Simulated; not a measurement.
## Re (Fm-3m, 1 atom in the cell): heat capacity C_V against temperature, fitted and tested on a withheld row

This is not the structure that Re takes at ambient pressure and room temperature (hexagonal, No. 194); it is a model or a phase of other conditions.

System: Re (Fm-3m, 1 atom in the cell), 1 Re in the cell. Cell as run: a = 2.744, b = 2.744, c = 2.744 Å, angles 60.0, 60.0, 60.0°, 1 atoms. From the study “Re (Fm-3m, 1 atom in the cell): phonons and vibrational spectra”.

Method: DFT PBEsol, scalar-relativistic, plane waves, PAW. Settings shared by all rows: cutoff 420 eV, 16×16×16 k-mesh, 4×4×4 q-mesh, Methfessel-Paxton occupations, smearing width 0.15 eV. Spin-orbit coupling is left out, which can matter for the heavy elements here. These are harmonic frequencies at zero temperature: anharmonic shifts, linewidths and thermal expansion are left out.

Harmonic thermodynamic functions per atom, from the density of states. Interpolated from a 4×4×4 q mesh.

Computed values, one withheld:

```csv
temperature (K),heat capacity C_V (J/mol-atom/K)
0,0.00
50,8.86
100,18.50
200,23.07
300,?
400,24.46
500,24.63
600,24.72
700,24.78
800,24.82
900,24.84
1000,24.86
```

**Question.** Fit the rows given and predict the heat capacity C_V at temperature = 300 K.

**Law.** At high temperature the harmonic heat capacity approaches 3R as C_V = 3R (1 − Θ²/20T² + b/T⁴), a parabola in 1/T², with Θ the second-moment Debye temperature. Only rows above 0.85 × 3R are used. In symbols, C_V = c0 + c1 w + c2 w², w = 10⁴/T², with heat capacity C_V in J/mol-atom/K.

**Fit.** Least squares on 8 rows gives c0 = 24.9365, c1 = -7.6976 and c2 = 0.92701.

```csv
temperature (K),w,computed,fit,computed − fit
200,0.25,23.07,23.070,0.000
400,0.0625,24.46,24.459,0.001
500,0.04,24.63,24.630,0.000
600,0.027778,24.72,24.723,-0.003
700,0.020408,24.78,24.780,0.000
800,0.015625,24.82,24.816,0.004
900,0.012346,24.84,24.842,-0.002
1000,0.01,24.86,24.860,0.000
```

The intercept, 24.94, stands against 3R = 24.94 J/(mol K). From the linear term, Θ = √(−20 × 10⁴ c1 / c0) = 248 K.

**Prediction.** At temperature = 300 K, w = 0.11111, so the law predicts 24.093 J/mol-atom/K. The computed value is 24.08 J/mol-atom/K, 0.013 below the prediction (0.1 % of it). The row lies between fitted rows, so this is an interpolation. The miss is 6.8 times the rms residual of the fit, 0.002.

Run time: 2.1 min on 4 threads of Intel Xeon 6975P-C (Granite Rapids), shared host (DFPT phonons, PBEsol, Re, 1 atom, k-mesh 16×16×16, cutoff 420 eV, q-mesh 4×4×4).

[Logs are printed without paths, hosts, clocks, repeated set-up lines and the standing remarks that a program may print on its own settings, such as how far it seeks lower states.]

[Hosts, paths, dates, database ids (printed as entryN), source tags and the programs' standing remarks are cut or masked in the printed files.]
